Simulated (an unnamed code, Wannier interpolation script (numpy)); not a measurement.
## VRu: Hall response under strain

How sensitive is the Hall response of VRu to the lattice?

Calculated with the unnamed code; PBE, plane waves, spinors with spin–orbit coupling; Wannier interpolation.

This is a report of a sequence of runs, with most program output left out.

## (1) Set-up

The structure is cubic, space group Pm-3m (No. 221). Conventional cell: a = 2.990 Å, b = 2.990 Å, c = 2.990 Å, α = 90.00°, β = 90.00°, γ = 90.00°. Nearest to V lie 8 Ru at 2.59 Å. Nearest to Ru lie 8 V at 2.59 Å. Farther neighbours are not listed.

Coordinates:

```cif
data_structure
_symmetry_space_group_name_H-M 'Pm-3m'
_symmetry_Int_Tables_number 221
_cell_length_a 2.9900
_cell_length_b 2.9900
_cell_length_c 2.9900
_cell_angle_alpha 90.000
_cell_angle_beta 90.000
_cell_angle_gamma 90.000
_cell_volume 26.73
loop_
_atom_site_label
_atom_site_type_symbol
_atom_site_symmetry_multiplicity
_atom_site_Wyckoff_symbol
_atom_site_fract_x
_atom_site_fract_y
_atom_site_fract_z
_atom_site_occupancy
V1 V 1 b 0.50000 0.50000 0.50000 1
Ru1 Ru 1 a 0.00000 0.00000 0.00000 1
```

The cell is taken from the Crystallography Open Database. 

## (2) Self-consistent run, the unnamed code

Anomalous and spin Hall currents need spin–orbit coupling here, so the states are spinors from the start. The run fixes the density and the energy scale for the windows of the Wannier step. With the coupling on, the direction of the moments lowers the symmetry and decides which components may be finite. A path through the zone is solved too, as a test for the model.

Starting order: parallel moments, majority spin along (0.00, 0.00, 1.00).

The input, input.yaml:

```yaml
crystal:
  lattice:
    - [2.99, 0.0, 0.0]
    - [0.0, 2.99, 0.0]
    - [0.0, 0.0, 2.99]
  atoms:
    - { symbol: V, position: [0.5, 0.5, 0.5], spin: 1.5, spin_axis: [0.0, 0.0, 1.0] }
    - { symbol: Ru, position: [0.0, 0.0, 0.0], spin: 1.5, spin_axis: [0.0, 0.0, 1.0] }
kpoints:
  mp_grid: { grid: [7, 7, 7] }
  band_path:
    path:
      - [0.0, 0.0, 0.0]
      - [0.0, 0.5, 0.0]
      - [0.5, 0.5, 0.0]
      - [0.0, 0.0, 0.0]
      - [0.5, 0.5, 0.5]
      - [0.0, 0.5, 0.0]
    npoints: 15
scf:
  occupations: { method: fermi_dirac, width: 0.05 }
  n_extra_bands: 25
  max_iter: 120
hamiltonian:
  xc: pbe
  pseudopotentials: { kind: nc_fr }
magnetization:
  noncollinear: true
  spin_orbit: true
basis:
  ecutwfc: 910.0
output:
  write_bands: true
  eigenvalues: true
checkpoint:
  write: ck
```

Command:

```sh
$ dft run input.yaml --threads 2 --pin off --max-ram 5120MiB --backend cpu --events-out ev --progress --plain --runs-dir out
```

Run time: 62 s. Hardware: 2 threads of Arm Neoverse V2, shared host; peak memory 0.53 GiB.

This step gave:

| Property | Result |
| --- | --- |
| Fermi energy | 21.15 eV |
| magnetization | 0.5052 μB |

The largest moment ends at 0.49 μB, far under the largest typed one.

The cutoff lies under the one recommended for these potentials, to save time; total energies need not be converged at it.

## (3) Wannier functions

Hall sums need up to millions of k-points, far too many to solve directly. Wannier functions carry the Hamiltonian from a coarse mesh to any point. States in the frozen window are kept exactly on the mesh, and the wide outer window gives the s and p orbitals states to project on.

Trial orbitals: V 4s, V 4p, V 3d, Ru 5s, Ru 5p and Ru 4d (36 spinor functions). The windows are counted from the Fermi energy of the run before: outer to 44.2 eV above it, frozen to 3.0 eV.

input.yaml, the sections that differ from step 2:

```yaml
kpoints:
  mp_grid: { grid: [7, 7, 7] }
checkpoint:
  read: ck
  post_process_only: true
output:
  wannier:
    kmesh: [5, 5, 5]
    projections:
      - { species: V, l: s, shell: 4 }
      - { species: V, l: p, shell: 4 }
      - { species: V, l: d, shell: 3 }
      - { species: Ru, l: s, shell: 5 }
      - { species: Ru, l: p, shell: 5 }
      - { species: Ru, l: d, shell: 4 }
    seedname: w
    disentanglement:
      window: [12.94, 65.33]
      frozen_window: [12.94, 24.15]
      conv_tol: 1.0e-07
      mix: 1.0
    minimise: true
    conv_tol: 1.0e-05
    max_iter: 1500
    write_tb: true
    ahc: { kmesh: [15, 15, 15], sigma_tolerance_s_per_cm: 10.0 }
# crystal, scf, hamiltonian, magnetization, basis: as in step 2
```

The job ended after 6.5 min (2 threads; peak memory 1.4 GiB; 13 min of CPU time).

This step gave:

```
gauge-invariant spread                         : 27.15 Å²
total spread                                   : 32.70 Å²
line searches of the spread                    : 32
subspace iterations                            : 65
mean miss of frozen states between mesh points : 0.002270 eV
```

The run warns that some states missed the solver's threshold; the test on the path below shows whether that reached the model.

## (4) Sums over the zone

Now the model is summed over the zone. Several meshes show the convergence; the finer ones use the symmetry of the state to skip equivalent points.

A script picks the subspace from the projections, lowers the spread by a short descent, and takes spin and orbital operators from the orthonormalised projections. Pairs of states closer than 0.02 eV are damped in the spin and orbital sums (the key broadening serves the optics alone). Meshes are rounded to multiples of the Wannier mesh, and the results are averaged over the point group, which imposes its zeros and equalities. The tops of the windows are set anew from the energies on the Wannier mesh. The key l_leaves_out drops the listed p shells from the orbital operator. Vectors are given as (σ_yz, σ_zx, σ_xy). The axis is that of the majority spin, which the programs print as a positive magnetization (up less down electrons); the magnetic moment of electrons points against their spin, so papers that count along it give the other sign.

The input, berry.in:

```
seed = w
model = projections
fermi_energy = 21.15091
temperature = 200
threads = 2
electrons = 13
moments = -0.000 0.000 0.493  -0.000 -0.000 -0.047
meshes = 15 15 15  35 35 35  55 55 55
reduce_mesh = true
outer_window = 12.94 65.21
frozen_window = 12.94 24.15
subspace_iterations = 15
spread_steps = 150
start = atomic
l_leaves_out = 2 5  # p shells of the metals
broadening = 0.2
plane = -0.5 -0.0 -0.5  1 0 0  0 0 1
plane_points = 61
node_window = 0.2
node_mesh = 14
tight_binding_limit = true
bands_file = bands.tsv
path = 0 0 0  0 0.5 0  0.5 0.5 0  0 0 0  0.5 0.5 0.5  0 0.5 0
check_window = 1.5
```

Command:

```sh
$ python berry.py berry.in
```

Wall time 68 s (2 threads); peak memory 0.57 GiB; 1.8 min of CPU time.

Counting electrons on the dense mesh moves the Fermi energy by +22 meV from the typed one; the mesh and smearing of the self-consistent run and the miss of the model all enter. All sums of the script use the moved value.

The model follows the run's bands within 1.5 eV of the Fermi energy to 16 meV r.m.s. and 98 meV at worst, inside the 50 and 400 meV that were set as limits.

On the meshes from coarse to fine the Hall conductivity along the spin axis at 200 K reads -234, -141 and -167 S/cm. The last step changes it by about 16 %, so the sum is not converged.

On the meshes from coarse to fine the spin Hall component z:xy at 200 K reads 6, -12 and 12 (hbar/e) S/cm. The value is small, and the last step changes it by about 24.

T = 200 K, mesh [55, 55, 55]. Anomalous Hall conductivity, xy against shift of the Fermi energy, zero at the neutral filling:

shift of the Fermi energy (eV), anomalous Hall conductivity, xy (S/cm) and a bar from the least value:
```
    -1.50         73 #########################
    -1.40        -13 ########################
    -1.35        -94 ########################
    -1.25          0 ########################
    -1.20         76 #########################
    -1.10         27 #########################
    -1.00          7 ########################
    -0.95          8 ########################
    -0.85          4 ########################
    -0.75          6 ########################
    -0.70         14 ########################
    -0.60         94 #########################
    -0.55        118 #########################
    -0.45         86 #########################
    -0.35        141 #########################
    -0.30         73 #########################
    -0.20       -232 #######################
    -0.10       -647 ###################
    -0.05       -514 ####################
     0.00       -167 #######################
     0.05        244 ##########################
     0.10        417 ###########################
     0.20       -150 #######################
     0.30        -47 ########################
     0.35        -95 ########################
     0.45       -361 ######################
     0.55       -135 #######################
     0.60       -571 ####################
     0.70        425 ############################
     0.75        283 ##########################
     0.85         26 #########################
     0.95        605 #############################
     1.00        474 ############################
     1.10        143 #########################
     1.20        757 ##############################
     1.25        164 ##########################
     1.35      -2562 #####
     1.40      -3249 
     1.50       -418 #####################
```

T = 200 K, mesh [55, 55, 55]. The spin Hall conductivity, z:xy by shift of the Fermi energy, zero at the neutral filling:

shift of the Fermi energy (eV), spin Hall conductivity, z:xy ((hbar/e) S/cm) and a bar from the least value:
```
    -1.50         11 ###########
    -1.35         55 ##############
    -1.20         21 ###########
    -1.05        -15 #########
    -0.95        -25 #########
    -0.80        -28 ########
    -0.65        -51 #######
    -0.50        -78 #####
    -0.35          3 ##########
    -0.20        135 ###################
    -0.05        179 #####################
     0.00         12 ###########
     0.05        -20 #########
     0.20        172 #####################
     0.35        148 ###################
     0.50        301 #############################
     0.65        317 ##############################
     0.80        262 ###########################
     0.95        144 ###################
     1.05         94 ################
     1.20        -19 #########
     1.35       -119 ###
     1.50       -161
```

## (5) SCF on spinors, the unnamed code

The cell is changed (axial strain -0.040, counted from the unstrained cell), and the chain is run anew.

Starting order: parallel moments, majority spin along (0.00, 0.00, 1.00).

The cell differs from the one that the last finished run ended in (a 2.990 → 3.052 Å, b 2.990 → 3.052 Å, c 2.990 → 2.870 Å).

input.yaml, the sections that differ from step 3:

```yaml
crystal:
  lattice:
    - [3.05165597, 0.0, 0.0]
    - [0.0, 3.05165597, 0.0]
    - [0.0, 0.0, 2.8704]
  atoms:
    - { symbol: V, position: [0.5, 0.5, 0.5], spin: 1.5, spin_axis: [0.0, 0.0, 1.0] }
    - { symbol: Ru, position: [0.0, 0.0, 0.0], spin: 1.5, spin_axis: [0.0, 0.0, 1.0] }
kpoints:
  mp_grid: { grid: [7, 7, 7] }
  band_path:
    path:
      - [0.0, 0.0, 0.0]
      - [0.0, 0.5, 0.0]
      - [0.5, 0.5, 0.0]
      - [0.0, 0.0, 0.0]
      - [0.0, 0.0, 0.5]
      - [0.0, 0.5, 0.5]
    npoints: 15
output:
  write_bands: true
  eigenvalues: true
checkpoint:
  write: ck
# scf, hamiltonian, magnetization, basis: as in step 3
```

Command:

```sh
$ dft run input.yaml --threads 2 --pin off --max-ram 5120MiB --backend cpu --events-out ev --progress --plain --runs-dir out
```

It took 61 s on 2 threads; peak memory 0.53 GiB; 2 min of CPU time.

Numbers from this step:

- Fermi energy: 21.13 eV
- magnetization: 0.3568 μB

The largest moment ends at 0.32 μB, far under the largest typed one.

## (6) Wannier functions

The Wannier step is made anew for this run.

Trial orbitals: V 4s, V 4p, V 3d, Ru 5s, Ru 5p and Ru 4d (36 spinor functions). The windows are counted from the Fermi energy of the run before: outer to 44.2 eV above it, frozen to 3.0 eV.

input.yaml, the sections that differ from step 5:

```yaml
kpoints:
  mp_grid: { grid: [7, 7, 7] }
checkpoint:
  read: ck
  post_process_only: true
output:
  wannier:
    kmesh: [5, 5, 5]
    projections:
      - { species: V, l: s, shell: 4 }
      - { species: V, l: p, shell: 4 }
      - { species: V, l: d, shell: 3 }
      - { species: Ru, l: s, shell: 5 }
      - { species: Ru, l: p, shell: 5 }
      - { species: Ru, l: d, shell: 4 }
    seedname: w
    disentanglement: { window: [12.96, 65.31], frozen_window: [12.96, 24.13] }
# crystal, scf, hamiltonian, magnetization, basis: as in step 5
```

Run time: 93 s. Hardware: 2 threads; peak memory 1.4 GiB.

The run warns that some states missed the solver's threshold; the test on the path below shows whether that reached the model.

The run wrote the overlaps, projections and energies for the next step.

## (7) Berry-phase sums

The script again builds its own model from the overlaps and sums it.

The input, berry.in:

```
seed = w
model = projections
fermi_energy = 21.13356
temperature = 200
threads = 2
electrons = 13
moments = 0.000 -0.000 0.324  0.000 -0.000 -0.009
meshes = 15 15 15  35 35 35  55 55 55
reduce_mesh = true
outer_window = 12.96 64.65
frozen_window = 12.96 24.13
subspace_iterations = 15
spread_steps = 150
start = atomic
broadening = 0.1
plane = -0.0 -0.5 -0.5  0 1 0  0 0 1
plane_points = 61
node_window = 0.2
node_mesh = 14
tight_binding_limit = true
bands_file = bands.tsv
path = 0 0 0  0 0.5 0  0.5 0.5 0  0 0 0  0 0 0.5  0 0.5 0.5
check_window = 1.5
```

Command:

```sh
$ python berry.py berry.in
```

Elapsed: 71 s, on 2 threads; peak memory 0.57 GiB.

The model follows the run's bands within 1.5 eV of the Fermi energy to 18 meV r.m.s. and 162 meV at worst, inside the 50 and 400 meV that were set as limits.

On the meshes from coarse to fine the Hall conductivity along the spin axis at 200 K reads -306, -40 and 0 S/cm. The value is small, and the last step changes it by about 40.

On the meshes from coarse to fine the spin Hall component z:xy at 200 K reads 372, 155 and 163 (hbar/e) S/cm. The last step changes it by about 5 %.

## (8) Self-consistent run, the unnamed code

The cell is changed (axial strain +0.080, counted from the unstrained cell), and the chain is run anew.

Starting order: parallel moments, majority spin along (0.00, 0.00, 1.00).

The cell differs from the one that the last finished run ended in (a 3.052 → 2.877 Å, b 3.052 → 2.877 Å, c 2.870 → 3.229 Å).

input.yaml, the sections that differ from step 6:

```yaml
crystal:
  lattice:
    - [2.87712884, 0.0, 0.0]
    - [0.0, 2.87712884, 0.0]
    - [0.0, 0.0, 3.2292]
  atoms:
    - { symbol: V, position: [0.5, 0.5, 0.5], spin: 1.5, spin_axis: [0.0, 0.0, 1.0] }
    - { symbol: Ru, position: [0.0, 0.0, 0.0], spin: 1.5, spin_axis: [0.0, 0.0, 1.0] }
kpoints:
  mp_grid: { grid: [7, 7, 7] }
  band_path:
    path:
      - [0.0, 0.0, 0.0]
      - [0.0, 0.5, 0.0]
      - [0.5, 0.5, 0.0]
      - [0.0, 0.0, 0.0]
      - [0.0, 0.0, 0.5]
      - [0.0, 0.5, 0.5]
    npoints: 15
output:
  write_bands: true
  eigenvalues: true
checkpoint:
  write: ck
# scf, hamiltonian, magnetization, basis: as in step 6
```

Command:

```sh
$ dft run input.yaml --threads 2 --pin off --max-ram 5120MiB --backend cpu --events-out ev --progress --plain --runs-dir out
```

It took 66 s on 2 threads; peak memory 0.53 GiB; 2.2 min of CPU time.

Read from the output:

- Fermi energy: 20.95 eV
- magnetization: 0.2933 μB

The largest moment ends at 0.22 μB, far under the largest typed one.

## (9) Wannier functions

Trial orbitals: V 4s, V 4p, V 3d, Ru 5s, Ru 5p and Ru 4d (36 spinor functions). The windows are counted from the Fermi energy of the run before: outer to 44.2 eV above it, frozen to 3.0 eV.

input.yaml, the sections that differ from step 8:

```yaml
kpoints:
  mp_grid: { grid: [7, 7, 7] }
checkpoint:
  read: ck
  post_process_only: true
output:
  wannier:
    kmesh: [5, 5, 4]
    projections:
      - { species: V, l: s, shell: 4 }
      - { species: V, l: p, shell: 4 }
      - { species: V, l: d, shell: 3 }
      - { species: Ru, l: s, shell: 5 }
      - { species: Ru, l: p, shell: 5 }
      - { species: Ru, l: d, shell: 4 }
    seedname: w
    disentanglement:
      window: [12.96, 65.12]
      frozen_window: [12.96, 23.95]
      conv_tol: 1.0e-07
      mix: 1.0
    minimise: true
    conv_tol: 1.0e-05
    max_iter: 1500
    write_tb: true
    ahc: { kmesh: [15, 15, 12], sigma_tolerance_s_per_cm: 10.0 }
# crystal, scf, hamiltonian, magnetization, basis: as in step 8
```

It took 4.1 min on 2 threads; peak memory 1.1 GiB.

Read from the output:

| Property | Result |
| --- | --- |
| gauge-invariant spread | 27.02 Å² |
| total spread | 32.80 Å² |
| line searches of the spread | 33 |
| subspace iterations | 108 |
| mean miss of frozen states between mesh points | 0.003752 eV |

The run warns that some states missed the solver's threshold; the test on the path below shows whether that reached the model.

## (10) Sums over the zone

The input, berry.in:

```
seed = w
model = projections
fermi_energy = 20.94862
temperature = 200
threads = 2
electrons = 13
moments = -0.000 0.000 0.215  0.000 0.000 0.040
meshes = 20 20 16  40 40 32  55 55 44
reduce_mesh = true
outer_window = 12.96 64.28
frozen_window = 12.96 23.95
subspace_iterations = 15
spread_steps = 150
start = atomic
broadening = 0.1
plane = -0.0 -0.5 -0.5  0 1 0  0 0 1
plane_points = 61
node_window = 0.2
node_mesh = 14
tight_binding_limit = true
bands_file = bands.tsv
path = 0 0 0  0 0.5 0  0.5 0.5 0  0 0 0  0 0 0.5  0 0.5 0.5
check_window = 1.5
```

Command:

```sh
$ python berry.py berry.in
```

It took 81 s on 2 threads; peak memory 0.45 GiB; 2.1 min of CPU time.

Counting electrons on the dense mesh moves the Fermi energy by +23 meV from the typed one; the mesh and smearing of the self-consistent run and the miss of the model all enter. All sums of the script use the moved value.

The model follows the run's bands within 1.5 eV of the Fermi energy to 18 meV r.m.s. and 193 meV at worst, inside the 50 and 400 meV that were set as limits.

On the meshes from coarse to fine the Hall conductivity along the spin axis at 200 K reads -166, -248 and -384 S/cm. The last step changes it by about 35 %, so the sum is not converged.

On the meshes from coarse to fine the spin Hall component z:xy at 200 K reads 97, 129 and 145 (hbar/e) S/cm. The last step changes it by about 11 %, so the sum is not converged.

## (11) Side by side

```tsv
run	Hall conductivity along the spin axis (S/cm)	spin Hall conductivity ((hbar/e) S/cm)	miss along the path near the Fermi energy, r.m.s. (eV)	core-minutes
unstrained	-167	12	0.0155	17
axial strain -0.040	0	163	0.0181	7.5
axial strain +0.080	-384	145	0.0180	13
```

The runs together. Anomalous Hall conductivity against shift of the Fermi energy, zero at the neutral filling:

```tsv
shift of the Fermi energy (eV)	unstrained (S/cm)	axial strain -0.040 (S/cm)	axial strain +0.080 (S/cm)
-1.50	72.8	62.1	43.6
-1.35	-93.6	-123	125
-1.20	76.5	74.3	26.8
-1.05	6.8	26.7	129
-0.95	8.3	7.2	75.4
-0.80	-0.4	4.7	-428
-0.65	43.5	121	-1.1
-0.50	104	73.2	8.5
-0.35	141	-169	47.4
-0.20	-232	-4.3	8
-0.05	-514	77.1	-225
0.00	-167	-0.3	-384
0.05	244	-178	-236
0.20	-150	-303	472
0.35	-95.2	-264	-589
0.50	-509	6.6	-390
0.65	211	395	616
0.80	506	294	-275
0.95	605	484	-24.4
1.05	-25.1	-39	-327
1.20	757	-21.5	54.2
1.35	-2562	-220	-980
1.50	-418	3.7	698
```

## (12) What came out

```json
{
 "Hall conductivity along the spin axis, unstrained": "-167 S/cm, in doubt",
 "Hall conductivity along the spin axis, axial strain -0.040": "0 S/cm, in doubt",
 "Hall conductivity along the spin axis, axial strain +0.080": "-384 S/cm, in doubt"
}
```

**Reading.** The Hall conductivity along the spin axis spans -384 to 0, but some of these values are in doubt, so no trend is shown. Atoms moved with the cell and were not relaxed. At axial strain -0.020 and volume strain -0.030 the moments fell under 0.15 μB, and no Hall sum was made. In doubt for unstrained: the Hall value (not converged in the mesh; on the coarsest mesh the averaging over the point group removed a part that isn't small against it) and the spin Hall value (not converged in the mesh; on the coarsest mesh the averaging over the point group removed a part that isn't small against it). In doubt for axial strain -0.040: the Hall value (not converged in the mesh; on the coarsest mesh the averaging over the point group removed a part that isn't small against it) and the spin Hall value (the coarsest mesh lies far off, so two meshes alone agree; on the coarsest mesh the averaging over the point group removed a part that isn't small against it). In doubt for axial strain +0.080: the Hall value (not converged in the mesh) and the spin Hall value (not converged in the mesh; on the coarsest mesh the averaging over the point group removed a part that isn't small against it). The net moments of the self-consistent runs, an atom, are 0.25 μB (unstrained), 0.00 μB (axial strain -0.020), 0.18 μB (axial strain -0.040), 0.00 μB (volume strain -0.030) and 0.15 μB (axial strain +0.080). The last mesh step of the sums reaches 136 S/cm, and differences under that aren't resolved. The key l_leaves_out is set in some of the runs alone, so the orbital Hall values in their logs rest on different operators. Some of the Wannier steps also ran the program's own minimisation, which adds to their cost and isn't used in the sums. Axial strain changes the main axis by the stated share at fixed volume. Only the intrinsic part is computed; wherever there are carriers, scattering adds side-jump and skew parts of either sign. The moments ended far under the typed ones, so the state and its Hall response may hang strongly on the settings.

[Logs and program files are shortened in this print: banners, set-up blocks, solver, clock and traceback lines can be left out without a mark of their own.]

[Logs are printed without paths, hosts, clocks, repeated set-up lines and the standing remarks that a program may print on its own settings, such as how far it seeks lower states.]

[Hosts, paths, dates, database ids (printed as entryN), source tags and the programs' standing remarks are cut or masked in the printed files.]

[Where a cell is said to come from a database of computed structures, the database is the Materials Project.]

[Lattice constants of own cells that a recipe calls measured were typed without a cited source.]
